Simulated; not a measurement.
# Predicting a coupling of Eu in Fm-3m, not its usual structure from a short series in added charge

How does one exchange coupling of Eu in Fm-3m, not its usual structure follow doping? One row of the series is withheld as a test of the fit.

Main program and level: unnamed code; LDA with U = 6 eV on Eu f; plane-wave spin-polarised DFT, collinear, default PAW files, exchange couplings from one run's states.

This is not the structure that Eu takes at ambient pressure and room temperature (bcc); it is a model or a phase of other conditions.

## Step 1: The starting structure

The structure is cubic, space group Fm-3m (No. 225). The conventional cell has a = 5.579 Å, b = 5.579 Å, c = 5.579 Å, α = 90.00°, β = 90.00°, γ = 90.00°. Nearest to Eu lie 12 Eu at 3.94 Å.

## Step 2: The reference run

The input, input.yaml:

```yaml
crystal:
  lattice:
    - [0.0, 2.7893026914, 2.7893026914]
    - [2.7893026914, 0.0, 2.7893026914]
    - [2.7893026914, 2.7893026914, 0.0]
  atoms:
    - { symbol: Eu, position: [0.0, 0.0, 0.0], spin: 7.2 }
magnetization:
  spin_polarized: true
kpoints:
  mp_grid: { grid: [12, 12, 12] }
  band_path:
    path:
      - [0.0, 0.0, 0.0]
      - [0.5, 0.0, 0.5]
      - [0.625, 0.25, 0.625]
      - [0.375, 0.375, 0.75]
      - [0.0, 0.0, 0.0]
      - [0.5, 0.5, 0.5]
      - [0.5, 0.25, 0.75]
    npoints: 11
hamiltonian:
  xc: lda
  hubbard:
    sites: [{ species: Eu, l: f, u_eff: 6.0 }]
    projectors: ortho-atomic
scf:
  occupations: { method: fermi_dirac, width: 0.1 }
  lower_state_search: "off"
output:
  write_bands: true
  eigenstates:
    nscf_kmesh: { grid: [12, 12, 12] }
    top_band: c27
    exchange_couplings: { magnetic: [{ species: Eu }] }
checkpoint:
  read: ground.run
```

Launch:

```bash
$ dft run input.yaml --threads 4 --pin off --max-ram 8192MiB --backend cpu --events-out ev --progress --plain --runs-dir out
```

Numbers of over 12 decimals in the logs are rounded to 6 here.

The program printed:

```text
[...]
k-point 0 ↑: bands = [... 5 lower, 5.9016, 6.0061, 6.0061, 6.0061, 6.1624, 6.1624, 6.1624, 10.3838, ... 4 higher]
  k-point 1 ↑: bands = [... 5 lower, 5.9089, 6.0021, 6.0125, 6.0125, 6.1496, 6.1496, 6.1628, 10.2274, ... 4 higher]
  k-point 2 ↑: bands = [... 5 lower, 5.9282, 5.9941, 6.0298, 6.0298, 6.1180, 6.1180, 6.1638, 9.8581, ... 4 higher]
  k-point 71 ↓: bands = [... 5 lower, 9.8421, 9.8421, 11.6292, 15.4755, 15.6187, 15.6187, 15.8903, 16.5790, ... 4 higher]
Occupation matrices written to <dir>
[key lines of the parts left out:]
SCF converged after 2 iterations
Magnetization: 7.4519 μB (12.2259 up, 4.7741 down)
Free energy (F): -8565.336502 eV
Fermi energy:    8.468243 eV
```

Run time: 99 s. Hardware: 4 threads of Arm Neoverse V1, shared host; peak memory 1.7 GiB; 6.4 min of CPU time.

The state is ferromagnetic, the couplings are taken by the formula for constrained moments, and E = −Σ J_ij e_i·e_j over ordered pairs of unit vectors. The series follows the Eu–Eu pairs at 3.94 Å that are the strongest in this run. The other runs add or remove electrons against a uniform background charge and converge the same order anew.

## Step 3: The series

| added electrons n (a cell) | J (meV) | mean-field temperature (K) | largest moment (μB) | cheapest rotation on the mesh | gap |
| --- | --- | --- | --- | --- | --- |
| -0.4 | 2.52 | 157 | 7.16 | not negative | none |
| -0.2 | ? | ? | ? | ? | ? |
| 0 | 3.269 | 203 | 7.22 | negative | none |
| +0.2 | 3.593 | 229 | 7.26 | negative | none |
| +0.4 | 3.781 | 242 | 7.31 | not negative | none |

The cheapest rotation is the lowest energy of a small turn of the moments; a negative one marks a state that is not the lowest by its couplings. Wanted: J at added electrons n = -0.2.

## Step 4: The fit

J follows the band filling; over a short range a straight line is the first thing to try: |J| = a + b n.

| x = n | y = \|J\| | x − x̄ | y − ȳ | fit |
| --- | --- | --- | --- | --- |
| -0.4 | 2.52 | -0.45 | -0.771 | 2.565 |
| 0 | 3.269 | -0.05 | -0.0217 | 3.210 |
| 0.2 | 3.593 | 0.150 | 0.302 | 3.533 |
| 0.4 | 3.781 | 0.350 | 0.490 | 3.856 |

With x̄ = 0.05 and ȳ = 3.291, least squares gives b = Σ(x − x̄)(y − ȳ)/Σ(x − x̄)² = 1.614 and a = ȳ − b x̄ = 3.210. At x = -0.2 the line gives y = 2.887, so J = 2.89 meV.

## Step 5: What came out

| Quantity | Value |
| --- | --- |
| J predicted by the fit | 2.89 meV |
| J of the withheld run | 2.78 meV |
| mean-field temperature of the withheld run | 163 K |
| largest moment of the withheld run | 7.18 μB |
| its cheapest rotation and gap | negative, none |

In words: The fit predicts 2.89 meV, and the withheld run gave 2.78 meV: a miss of 3.7 %. The line holds the rows used within 2 % of J. The size of J changes by 1.6 meV for each added electron a cell. In 4 of the 5 runs the program gave no Tyablikov temperature (state not lowest and unstable interpolation). Where the cheapest rotation is negative the state is not the lowest by its own couplings, or nearly so, and the mean-field temperature can be that of another order; the fit is made on J alone.

**Limits.** Leaving out the upper third of the empty bands moves the rigid couplings by up to 5.9 % in these runs, a measure of how firm the rows are. Doping is by a uniform background charge. Couplings of f moments are uncertain: rigid ones can be several times the constrained ones, and both can miss. Temperatures are mean-field values for classical spins, which lie above the model's own transition. Against total energies, these couplings put the other orders at 27 meV («antiferro q=(0,0,1/2) +−», self-consistent 22) and 41 meV («antiferro q=(0,1/2,1/2) +−», self-consistent 35) a magnetic atom above «ferro +» (free energies at a smearing of 0.1 eV; pairs out to 11.2 Å, the last 1 Å of which moves the sums by up to 3.0 meV; q in fractions of the reciprocal vectors of the smallest cell). The cell is a computed entry of a database, at its computed volume; whether it is the phase that this substance takes at low temperature was not checked, so the results belong to this structure alone. The program's own search for lower states was off in the run that this rests on. The 4f shell is half filled, so it carries no orbital moment to first order.

[Logs and program files are shortened in this print: banners, set-up blocks, solver, clock and traceback lines can be left out without a mark of their own.]

[Logs are printed without paths, hosts, clocks, repeated set-up lines and the standing remarks that a program may print on its own settings, such as how far it seeks lower states.]

[Hosts, paths, dates, database ids (printed as entryN), source tags and the programs' standing remarks are cut or masked in the printed files.]

[Where a cell is said to come from a database of computed structures, the database is the Materials Project.]
